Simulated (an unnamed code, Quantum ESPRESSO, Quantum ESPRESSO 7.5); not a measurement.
# Pt(110), 7 layers: vacuum level and surface dipole

Wanted: work functions and the surface dipole of Pt(110), 7 layers at several levels, with their cost.

Method: plane-wave DFT, PBE, GBRV ultrasoft pseudopotentials (cross-check by the unnamed code with PAW datasets), in Quantum ESPRESSO 7.5.

**What experiment says.**

For Pt (clean (110) face, which reconstructs), “Anisotropic work function of elemental crystals” (2019, arxiv:1902.07811) quotes earlier work: work function (clean (110) face, which reconstructs) 5.53 eV.

Most raw output is cut from this account.

### Step 1. Starting point

The cell holds 7 atoms: 7 Pt. Its edges and angles: a = 3.920 Å, b = 2.772 Å, c = 24.316 Å, α = 90.0°, β = 90.0°, γ = 90.0°. It derives from Pt. Vacuum lies along c.

### Step 2. Relaxing the ions

The free layers are relaxed; atoms flagged 0 0 0 stay at their bulk places.

Input file relax.in:

```
&control
  prefix = 'relax'
  outdir = './out'
  pseudo_dir = './pseudo'
  nstep = 40
  forc_conv_thr = 0.001
  calculation = 'relax'
/
&system
  ibrav = 0
  nat = 7
  ntyp = 1
  ecutwfc = 40
  ecutrho = 200
  occupations = 'smearing'
  smearing = 'mv'
  degauss = 0.02
/
&electrons
  conv_thr = 1e-07
  mixing_beta = 0.4
  electron_maxstep = 120
  mixing_mode = 'local-TF'
/
&ions
/
ATOMIC_SPECIES
  Pt  195.0840  pt_pbe_v1.4.uspp.F.UPF
CELL_PARAMETERS angstrom
  3.92000000000000 0.00000000000000 0.00000000000000
  0.00000000000000 2.77185858225127 0.00000000000000
  0.00000000000000 0.00000000000000 24.31557574675380
ATOMIC_POSITIONS crystal
  Pt  0.000000000000 0.000000000000 0.329007220858
  Pt  0.500000000000 0.500000000000 0.386004813905
  Pt  0.000000000000 0.000000000000 0.443002406953 0 0 0
  Pt  0.500000000000 0.500000000000 0.500000000000 0 0 0
  Pt  0.000000000000 0.000000000000 0.556997593047 0 0 0
  Pt  0.500000000000 0.500000000000 0.613995186095
  Pt  0.000000000000 0.000000000000 0.670992779142
K_POINTS automatic
  8 10 1 0 0 0
```

Command:

```
> OMP_NUM_THREADS=1 mpirun -n 8 pw.x -nk 4 -in relax.in > relax.out
```

The job ended after 5.9 min (8 MPI ranks of Arm Neoverse V2, shared host; peak memory 1.1 GiB).

The steps of the relaxation:

```tsv
step	energy less that of the first step (eV)	largest force (eV/Å)
1	0.0000	1.1658
2	-0.0600	0.9334
3	-0.1101	0.6885
4	-0.1563	0.3522
5	-0.1713	0.1147
6	-0.1722	0.1191
7	-0.1735	0.1021
8	-0.1749	0.0545
9	-0.1752	0.0138
```

The atoms that moved most (Å):

```tsv
atom	dx	dy	dz	length
Pt2	0.000	0.000	-0.149	0.149
Pt6	0.000	0.000	0.149	0.149
Pt7	0.000	0.000	-0.028	0.028
Pt1	0.000	0.000	0.028	0.028
```

The relaxation lowers the energy by 25 meV an atom. On the free atoms the largest force ends at 0.014 eV/Å.

This step gave:

* free energy: -20063.9625 eV
* Fermi energy: 5.805 eV

The program's own clock; routines nest. Time by routine:

```tsv
routine	wall time (s)	calls
PWSCF	353.3	1
electrons	346.9	9
c_bands	289	100
cegterg	272.1	800
h_psi	165	2686
fftw	136.6	302488
vloc_psi	124.2	2686
sum_band	38.73	100
calbec	31.66	3774
add_vuspsi	20.1	2686
h_psi:calbec	20.08	2686
s_psi	20.03	2686
mix_rho	13.92	100
cdiaghg	10.68	2614
```

### Step 3. Ground state

One self-consistent run gives the Fermi level and the density from which pp.x builds the potential.

Input file scf.in:

```
&control
  prefix = 'scf'
  outdir = './out'
  pseudo_dir = './pseudo'
  calculation = 'scf'
  tprnfor = .true.
/
&system
  ibrav = 0
  nat = 7
  ntyp = 1
  ecutwfc = 40
  ecutrho = 200
  occupations = 'smearing'
  smearing = 'mv'
  degauss = 0.02
/
&electrons
  conv_thr = 1e-07
  mixing_beta = 0.4
  electron_maxstep = 120
  mixing_mode = 'local-TF'
/
ATOMIC_SPECIES
  Pt  195.0840  pt_pbe_v1.4.uspp.F.UPF
CELL_PARAMETERS angstrom
  3.92000000000000 0.00000000000000 0.00000000000000
  0.00000000000000 2.77185858225127 0.00000000000000
  0.00000000000000 0.00000000000000 24.31557574675380
ATOMIC_POSITIONS crystal
  Pt  0.000000000000 0.000000000000 0.330140267500
  Pt  0.500000000000 0.500000000000 0.379885001800
  Pt  0.000000000000 0.000000000000 0.443002407000
  Pt  0.500000000000 0.500000000000 0.500000000000
  Pt  0.000000000000 0.000000000000 0.556997593000
  Pt  0.500000000000 0.500000000000 0.620114998200
  Pt  0.000000000000 0.000000000000 0.669859732500
K_POINTS automatic
  8 10 1 0 0 0
```

Command:

```
> OMP_NUM_THREADS=1 mpirun -n 8 pw.x -nk 4 -in scf.in > scf.out
```

It took 56 s on 8 MPI ranks; peak memory 1.1 GiB.

The program's own clock; routines nest. Time by routine:

```tsv
routine	wall time (s)	calls
PWSCF	55.35	1
electrons	53.21	1
c_bands	44.4	15
cegterg	41.51	120
h_psi	25.11	671
fftw	20.68	45264
vloc_psi	18.76	671
sum_band	5.85	15
calbec	4.75	823
h_psi:calbec	3.12	671
add_vuspsi	3.12	671
s_psi	3.09	671
cdiaghg	2.42	663
mix_rho	2.16	15
```

The run needed 15 iterations to bring the estimated error under 1e-07 Ry; the largest force on any atom, held or free, is 0.14 eV/Å.

### Step 4. Electrostatic potential

The vacuum level is read from the electrostatic potential (plot_num = 11), averaged over planes.

Input file pot.in:

```
&inputpp
  prefix = 'scf'
  outdir = './out'
  filplot = 'pot.dat'
  plot_num = 11
/
```

Command:

```
> OMP_NUM_THREADS=1 mpirun -n 8 pp.x -in pot.in > pot.out
```

Run time: 0.79 s. Hardware: 8 MPI ranks; peak memory 0.09 GiB; 5.5 s of CPU time.

Numbers from this step:

* work function of the upper face: 5.274 eV
* slope of the potential above: 1.25e-4 eV/Å
* upper vacuum line continued to the top atoms, over the Fermi level: 5.273 eV
* work function of the lower face: 5.274 eV
* slope of the potential below: -9.51e-5 eV/Å
* lower vacuum line continued to the bottom atoms, over the Fermi level: 5.274 eV

The potential energy, planar mean oscillates, so the rows of the table below give means over windows of 1.35 Å about each position, cut where the curve ends. Its maxima inside the range that stand out by 2 % of the span (Å: eV): 8.7: -12.8, 10.0: -6.19, 11.5: -9.11, 12.8: -9.11, 14.3: -6.19, 15.6: -12.8. Its minima: 8.1: -14.7, 9.1: -15.1, 10.8: -14.6, 12.2: -14.9, 13.5: -14.6, 15.2: -15.1, 16.2: -14.7.

Electrostatic potential energy of an electron; zero at the Fermi level. The potential energy, planar mean by z; means over each step:

```tsv
z (Å)	potential energy, planar mean (eV)
0.68	5.27
2.03	5.27
3.38	5.27
4.73	5.27
6.08	4.94
7.43	-4.84
8.78	-14.0
10.13	-10.4
11.48	-12.2
12.83	-12.2
14.18	-10.4
15.53	-14.0
16.88	-5.05
18.23	4.93
19.58	5.27
20.93	5.27
22.28	5.27
23.63	5.27
```

Electrostatic potential energy in the ca plane at fractional y = 0.000, with atoms of Pt within 0.2 Å of it. With pseudopotentials it is smooth inside the atoms' cores, unlike the true potential.

Ten even steps from '0' (-87 eV) to '9' (5 eV), each cell a mean:
```
99999720038985001589830027996100589999999999
99999864479998545899974468998645899999999999
99999998899999888999998899999988999999999999
99999999999999999999999999999999999999999999
99999999999999999999999999999999999999999999
99999999999999999999999999999999999999999999
99999999999999999999999999999999999999999999
99999986789998767899987689999767899999999999
99999841158986212699851148997312689999999999
99999710027984000489720016985000389999999999
```
Columns run along c (16.0 Å, from fractional 0.22 to 0.88 of the cell; values clipped at the 3rd and 97th percentile), rows up along a (3.9 Å). Atoms in or near the plane, at fractional coordinates: Pt at (0.33, 0.00), Pt at (0.44, 0.00), Pt at (0.56, 0.00), Pt at (0.67, 0.00).

The vacuum is flat to 0.1 meV/Å, so its level is well defined. Inside the slab the curve depends on the local part of the pseudopotentials; only the vacuum level has a meaning of its own.

### Step 5. Macroscopic average

A running mean over one period damps the atomic wiggles and leaves the mean of this pseudopotential's potential.

Input file avg.in:

```
1
pot.dat
1.0
702
3
2.6190267883
```

Command:

```
> OMP_NUM_THREADS=1 average.x < avg.in > avg.out
```

It took 0.52 s on 1 MPI rank; peak memory 0.1 GiB.

Read from the output:

- average.x's running mean inside the slab, on the run's own zero: -5.993 eV
- mean potential by an exact Fourier window inside the slab, on the run's own zero: -5.991 eV

The potential energy (planar mean) oscillates, so the rows of the table below give means over windows of 1.42 Å about each position, cut where the curve ends. Its maxima inside the range that stand out by 2 % of the span (Å: eV): 8.6: -12.8, 10.0: -6.23, 11.4: -9.14, 12.9: -9.09, 14.3: -6.18, 15.7: -12.8. Its minima: 8.1: -14.7, 9.2: -15.1, 10.8: -14.6, 12.2: -14.9, 13.5: -14.6, 15.1: -15.1, 16.2: -14.7.

Electrostatic potential energy of an electron; zero at the Fermi level; window 1.3859 Å. The potential energy by z; means over each step:

```tsv
z (Å)	planar mean (eV)	running mean (eV)
0.71	5.27	5.27
2.13	5.27	5.27
3.55	5.27	5.27
4.97	5.26	5.25
6.39	4.43	3.76
7.81	-9.51	-8.75
9.23	-12.7	-12.6
10.65	-11.4	-11.4
12.07	-12.3	-12.3
13.49	-11.8	-11.6
14.91	-11.9	-12.1
16.33	-11.2	-10.3
17.75	3.88	2.93
19.17	5.25	5.23
20.59	5.27	5.27
22.01	5.27	5.27
23.43	5.27	5.27
```

Where the running mean is not flat inside, average.x's window, rounded to the grid, doesn't match the spacings there.

### Step 6. Density by pp.x

plot_num = 0 writes the valence density.

Input file rho.in:

```
&inputpp
  prefix = 'scf'
  outdir = './out'
  filplot = 'rho.dat'
  plot_num = 0
/
```

Command:

```
> OMP_NUM_THREADS=1 mpirun -n 8 pp.x -in rho.in > rho.out
```

It took 0.79 s on 8 MPI ranks; peak memory 0.1 GiB; 5.5 s of CPU time.

Numbers from this step:

* electrons by integration: 112.0 e

The valence density, planar mean oscillates, so the rows of the table below give means over windows of 1 Å about each position, cut where the curve ends. Its maxima inside the range that stand out by 2 % of the span (Å: e/Å³): 7.8: 1.13, 8.3: 1.28, 9.0: 1.27, 9.5: 1.20, 10.6: 1.18, 11.0: 1.22, 11.9: 1.22, 12.4: 1.22, 13.3: 1.22, 13.7: 1.18, 14.9: 1.20, 15.3: 1.27, 16.0: 1.28, 16.5: 1.13. Its minima: 8.0: 1.09, 8.7: 1.08, 9.2: 1.15, 10.0: 0.610, 10.8: 1.11, 11.5: 0.786, 12.2: 1.13, 12.8: 0.786, 13.5: 1.11, 14.3: 0.610, 15.1: 1.15, 15.6: 1.08, 16.3: 1.09.

Mean over planes. Table of valence density, planar mean by z; means over each step:

```tsv
z (Å)	valence density, planar mean (e/Å³)
4	3.7e-5
5	5.6e-4
6	0.00931
7	0.207
8	1.11
9	1.18
10	0.871
11	1.07
12	1.11
13	1.01
14	0.918
15	1.14
16	1.16
17	0.498
18	0.0235
19	0.00135
20	8.7e-5
```

Valence density in the ca plane at fractional y = 0.000, with atoms of Pt within 0.2 Å of it. It is the smooth field of the valence electrons, not physical close to the nuclei.

Ten even steps from '0' (-3.29 × 1e0 e/Å³) to '9' (6.28 × 1e0 e/Å³), each cell a mean:
```
33333489974345989543479884335989643333333333
33333356643334575433346654334576433333333333
33333334433333344333334433333343333333333333
33333333333333333333333333333333333333333333
33333333333333333333333333333333333333333333
33333333333333333333333333333333333333333333
33333333333333333333333333333333333333333333
33333345543334454433345543333454433333333333
33333479964335898433469964334899533333333333
33333493484346908643485295345907743333333333
```
Columns run along c (16.0 Å, from fractional 0.22 to 0.88 of the cell), rows up along a (3.9 Å). Atoms in or near the plane, at fractional coordinates: Pt at (0.33, 0.00), Pt at (0.44, 0.00), Pt at (0.56, 0.00), Pt at (0.67, 0.00).

The density integrates to 112.000 electrons, as the 112 of the input ask.

### Step 7. Projected density of states

Projections on atomic orbitals tell which layers and orbitals hold the states near the zero of energy.

Input file pdos.in:

```
&projwfc
  prefix = 'scf'
  outdir = './out'
  filpdos = 'pdos'
  Emin = -2.195
  Emax = 9.805
  DeltaE = 0.1
  ngauss = 0
  degauss = 0.01
/
```

Command:

```
> OMP_NUM_THREADS=1 mpirun -n 8 projwfc.x -in pdos.in > pdos.out
```

The job ended after 1.9 s (8 MPI ranks; peak memory 0.11 GiB).

This step gave:

| Item | Value |
| --- | --- |
| spilling of the projection | 7.00e-4 |

Projected DOS an atom over height of the atomic layer and energy from the Fermi level. Columns are the atomic layers from the bottom up.

Values in states/eV, 22 rows by 7 columns, each cell a mean:
```
0.30 0.26 0.23 0.27 0.23 0.26 0.30
0.32 0.29 0.26 0.22 0.26 0.29 0.32
0.86 0.75 0.71 0.64 0.71 0.75 0.86
2.05 1.76 1.71 1.63 1.71 1.76 2.05
2.39 1.76 1.28 1.69 1.28 1.76 2.39
2.25 1.26 1.13 1.74 1.13 1.26 2.25
1.49 1.17 1.20 1.11 1.20 1.17 1.49
1.77 1.40 1.58 1.36 1.58 1.40 1.77
1.95 1.25 1.35 0.97 1.35 1.25 1.95
1.81 1.35 1.34 1.10 1.34 1.35 1.81
1.65 1.66 1.49 1.92 1.49 1.66 1.65
1.63 1.72 2.02 1.97 2.02 1.72 1.63
1.28 1.68 1.57 1.63 1.57 1.68 1.28
1.65 1.95 1.57 1.62 1.57 1.95 1.65
0.97 1.53 1.12 1.08 1.12 1.53 0.97
0.62 1.30 1.23 1.11 1.23 1.30 0.62
0.86 1.55 1.66 1.41 1.66 1.55 0.86
0.53 1.06 1.37 1.21 1.37 1.06 0.53
0.32 0.63 1.02 0.98 1.02 0.63 0.32
0.22 0.40 0.53 0.53 0.53 0.40 0.22
0.11 0.18 0.22 0.23 0.22 0.18 0.11
0.08 0.13 0.17 0.18 0.17 0.13 0.08
```
Columns: height of the atomic layer (Å) from 8.03 to 16.3 (not evenly spaced); rows upwards: energy from the Fermi level (eV) from -8 to 1.5.

The atomic orbitals miss 0.1 % of the occupied states; for empty states the projections can miss much more.

### Step 8. Ground state: open boundaries by the effective screening medium

The effective screening medium with bc1 puts vacuum on both sides and removes the images along the normal. The slab must sit about z = 0, symmetry is kept, and the .esm1 file holds the planar potential.

Input file esm.in:

```
&control
  prefix = 'esm'
  outdir = './out'
  pseudo_dir = './pseudo'
  calculation = 'scf'
  tprnfor = .true.
/
&system
  ibrav = 0
  nat = 7
  ntyp = 1
  ecutwfc = 40
  ecutrho = 200
  occupations = 'smearing'
  smearing = 'mv'
  degauss = 0.02
  assume_isolated = 'esm'
  esm_bc = 'bc1'
/
&electrons
  conv_thr = 1e-07
  mixing_beta = 0.4
  electron_maxstep = 120
  mixing_mode = 'local-TF'
/
ATOMIC_SPECIES
  Pt  195.0840  pt_pbe_v1.4.uspp.F.UPF
CELL_PARAMETERS angstrom
  3.92000000000000 0.00000000000000 0.00000000000000
  0.00000000000000 2.77185858225127 0.00000000000000
  0.00000000000000 0.00000000000000 24.31557574675380
ATOMIC_POSITIONS crystal
  Pt  0.000000000000 0.000000000000 -0.169859732500
  Pt  0.500000000000 0.500000000000 -0.120114998200
  Pt  0.000000000000 0.000000000000 -0.056997593000
  Pt  0.500000000000 0.500000000000 -0.000000000000
  Pt  0.000000000000 0.000000000000 0.056997593000
  Pt  0.500000000000 0.500000000000 0.120114998200
  Pt  0.000000000000 0.000000000000 0.169859732500
K_POINTS automatic
  8 10 1 0 0 0
```

Command:

```
> OMP_NUM_THREADS=1 mpirun -n 8 pw.x -nk 4 -in esm.in > esm.out
```

Elapsed: 100 s, on 8 MPI ranks; peak memory 1 GiB; 13 min of CPU time.

Read from the output:

- Fermi energy: -5.276 eV
- vacuum line at the lower end of the cell, over the Fermi level: 5.276 eV
- vacuum line at the upper end of the cell, over the Fermi level: 5.276 eV

The potential energy, planar mean oscillates, so the rows of the table below give means over windows of 1.36 Å about each position, cut where the curve ends. Its maxima inside the range that stand out by 2 % of the span (Å: eV): -3.5: -12.8, -2.1: -6.19, -0.7: -9.11, 0.7: -9.11, 2.1: -6.19, 3.5: -12.8. Its minima: -4.0: -14.7, -3.0: -15.1, -1.4: -14.6, 0.0: -14.9, 1.4: -14.6, 3.0: -15.1, 4.0: -14.7.

Electrostatic potential energy of an electron; zero at the Fermi level. The potential energy, planar mean by z; means over each step:

```tsv
z (Å)	potential energy, planar mean (eV)
-11.48	5.28
-10.12	5.28
-8.76	5.28
-7.40	5.27
-6.04	4.90
-4.68	-5.57
-3.32	-14.0
-1.96	-10.5
-0.60	-12.2
0.76	-12.2
2.12	-10.4
3.48	-14.1
4.84	-3.38
6.20	5.04
7.56	5.27
8.92	5.28
10.28	5.28
11.64	5.28
```

The vacuum levels are read from the outermost 0.7 Å of the cell on either side.

The run needed 17 iterations to bring the estimated error under 1e-07 Ry; the largest force on any atom, held or free, is 0.14 eV/Å.

The upper level is 5.276 eV against 5.274 eV from the periodic run.

### Step 9. SCF with pw.x: revPBE, GBRV ultrasoft

The geometry stays; functional or pseudopotentials change.

Level of this step: plane-wave DFT, revPBE, GBRV ultrasoft pseudopotentials made under PBE (Quantum ESPRESSO 7.5). input_dft overrides the functional of the files.

Input file gbrv-revpbe.in:

```
&control
  prefix = 'gbrv-revpbe'
  outdir = './out'
  pseudo_dir = './pseudo'
  calculation = 'scf'
  tprnfor = .true.
/
&system
  ibrav = 0
  nat = 7
  ntyp = 1
  ecutwfc = 40
  ecutrho = 200
  input_dft = 'revpbe'
  occupations = 'smearing'
  smearing = 'mv'
  degauss = 0.02
/
&electrons
  conv_thr = 1e-07
  mixing_beta = 0.4
  electron_maxstep = 120
  mixing_mode = 'local-TF'
/
ATOMIC_SPECIES
  Pt  195.0840  pt_pbe_v1.4.uspp.F.UPF
CELL_PARAMETERS angstrom
  3.92000000000000 0.00000000000000 0.00000000000000
  0.00000000000000 2.77185858225127 0.00000000000000
  0.00000000000000 0.00000000000000 24.31557574675380
ATOMIC_POSITIONS crystal
  Pt  0.000000000000 0.000000000000 0.330140267500
  Pt  0.500000000000 0.500000000000 0.379885001800
  Pt  0.000000000000 0.000000000000 0.443002407000
  Pt  0.500000000000 0.500000000000 0.500000000000
  Pt  0.000000000000 0.000000000000 0.556997593000
  Pt  0.500000000000 0.500000000000 0.620114998200
  Pt  0.000000000000 0.000000000000 0.669859732500
K_POINTS automatic
  8 10 1 0 0 0
```

Command:

```
> OMP_NUM_THREADS=1 mpirun -n 8 pw.x -nk 4 -in gbrv-revpbe.in > gbrv-revpbe.out
```

The job ended after 53 s (8 MPI ranks; peak memory 1.1 GiB).

This step gave:

- free energy: -20067.8497 eV
- Fermi energy: 5.910 eV

### Step 10. Electrostatic potential

Input file gbrv-revpbe.pot.in:

```
&inputpp
  prefix = 'gbrv-revpbe'
  outdir = './out'
  filplot = 'gbrv-revpbe.pot.dat'
  plot_num = 11
/
```

Command:

```
> OMP_NUM_THREADS=1 mpirun -n 8 pp.x -in gbrv-revpbe.pot.in > gbrv-revpbe.pot.out
```

It took 0.79 s on 8 MPI ranks; peak memory 0.11 GiB; 5.5 s of CPU time.

Read from the output:

* work function of the upper face: 5.132 eV
* slope of the potential above: 1.46e-4 eV/Å
* upper vacuum line continued to the top atoms, over the Fermi level: 5.131 eV
* work function of the lower face: 5.132 eV
* slope of the potential below: -1.11e-4 eV/Å
* lower vacuum line continued to the bottom atoms, over the Fermi level: 5.131 eV

The upper face goes from 5.274 eV (PBE, GBRV) to 5.132 eV, a change of -0.142 eV.

### Step 11. Ground state: LDA, PseudoDojo norm-conserving

Level of this step: plane-wave DFT, LDA, PseudoDojo norm-conserving pseudopotentials (Quantum ESPRESSO 7.5).

dojo-lda.in, as its differences from the input of step 9:

```diff
@@ -1,3 +1,3 @@
 &control
-  prefix = 'gbrv-revpbe'
+  prefix = 'dojo-lda'
   outdir = './out'
@@ -11,5 +11,4 @@
   ntyp = 1
-  ecutwfc = 40
-  ecutrho = 200
-  input_dft = 'revpbe'
+  ecutwfc = 76
+  ecutrho = 304
   occupations = 'smearing'
@@ -25,3 +24,3 @@
 ATOMIC_SPECIES
-  Pt  195.0840  pt_pbe_v1.4.uspp.F.UPF
+  Pt  195.0840  Pt.dojo-sr-lda-0.4.1-standard.upf
 CELL_PARAMETERS angstrom
```

Command:

```
> OMP_NUM_THREADS=1 mpirun -n 8 pw.x -nk 4 -in dojo-lda.in > dojo-lda.out
```

Wall time 2.1 min (8 MPI ranks); peak memory 2 GiB.

Read from the output:

| Item | Value |
| --- | --- |
| free energy | -24889.6922 eV |
| Fermi energy | 5.833 eV |

### Step 12. Potential by pp.x

Input file dojo-lda.pot.in:

```
&inputpp
  prefix = 'dojo-lda'
  outdir = './out'
  filplot = 'dojo-lda.pot.dat'
  plot_num = 11
/
```

Command:

```
> OMP_NUM_THREADS=1 mpirun -n 8 pp.x -in dojo-lda.pot.in > dojo-lda.pot.out
```

It took 0.75 s on 8 MPI ranks; peak memory 0.11 GiB; 5.2 s of CPU time.

Read from the output:

| Item | Value |
| --- | --- |
| work function of the upper face | 5.655 eV |
| slope of the potential above | 5.77e-5 eV/Å |
| upper vacuum line continued to the top atoms, over the Fermi level | 5.654 eV |
| work function of the lower face | 5.655 eV |
| slope of the potential below | -4.28e-5 eV/Å |
| lower vacuum line continued to the bottom atoms, over the Fermi level | 5.654 eV |

The upper face goes from 5.274 eV (PBE, GBRV) to 5.655 eV, a change of +0.381 eV.

### Step 13. Self-consistent run: PW91, GBRV ultrasoft

Level of this step: plane-wave DFT, PW91, GBRV ultrasoft pseudopotentials made under PBE (Quantum ESPRESSO 7.5). input_dft overrides the functional of the files.

gbrv-pw91.in, as its differences from the input of step 11:

```diff
@@ -1,3 +1,3 @@
 &control
-  prefix = 'dojo-lda'
+  prefix = 'gbrv-pw91'
   outdir = './out'
@@ -11,4 +11,5 @@
   ntyp = 1
-  ecutwfc = 76
-  ecutrho = 304
+  ecutwfc = 40
+  ecutrho = 200
+  input_dft = 'pw91'
   occupations = 'smearing'
@@ -24,3 +25,3 @@
 ATOMIC_SPECIES
-  Pt  195.0840  Pt.dojo-sr-lda-0.4.1-standard.upf
+  Pt  195.0840  pt_pbe_v1.4.uspp.F.UPF
 CELL_PARAMETERS angstrom
```

Command:

```
> OMP_NUM_THREADS=1 mpirun -n 8 pw.x -nk 4 -in gbrv-pw91.in > gbrv-pw91.out
```

Wall time 58 s (8 MPI ranks); peak memory 1.1 GiB.

Read from the output:

| Quantity | Value |
| --- | --- |
| free energy | -20085.9591 eV |
| Fermi energy | 5.752 eV |

### Step 14. Potential by pp.x

Input file gbrv-pw91.pot.in:

```
&inputpp
  prefix = 'gbrv-pw91'
  outdir = './out'
  filplot = 'gbrv-pw91.pot.dat'
  plot_num = 11
/
```

Command:

```
> OMP_NUM_THREADS=1 mpirun -n 8 pp.x -in gbrv-pw91.pot.in > gbrv-pw91.pot.out
```

Elapsed: 0.79 s, on 8 MPI ranks; peak memory 0.12 GiB.

Read from the output:

| Quantity | Value |
| --- | --- |
| work function of the upper face | 5.329 eV |
| slope of the potential above | 9.11e-5 eV/Å |
| upper vacuum line continued to the top atoms, over the Fermi level | 5.328 eV |
| work function of the lower face | 5.329 eV |
| slope of the potential below | -7.02e-5 eV/Å |
| lower vacuum line continued to the bottom atoms, over the Fermi level | 5.328 eV |

The upper face goes from 5.274 eV (PBE, GBRV) to 5.329 eV, a change of +0.055 eV.

(Continued in part 2 of 2.)

[Logs are printed without paths, hosts, clocks, repeated set-up lines and the standing remarks that a program may print on its own settings, such as how far it seeks lower states.]

[Hosts, paths, dates, database ids (printed as entryN), source tags and the programs' standing remarks are cut or masked in the printed files.]

[Maps of the electrostatic potential energy from the unnamed code leave out the sawtooth potential of an applied field or a dipole correction, so their vacuum need not be flat; planar profiles and work functions include it.]
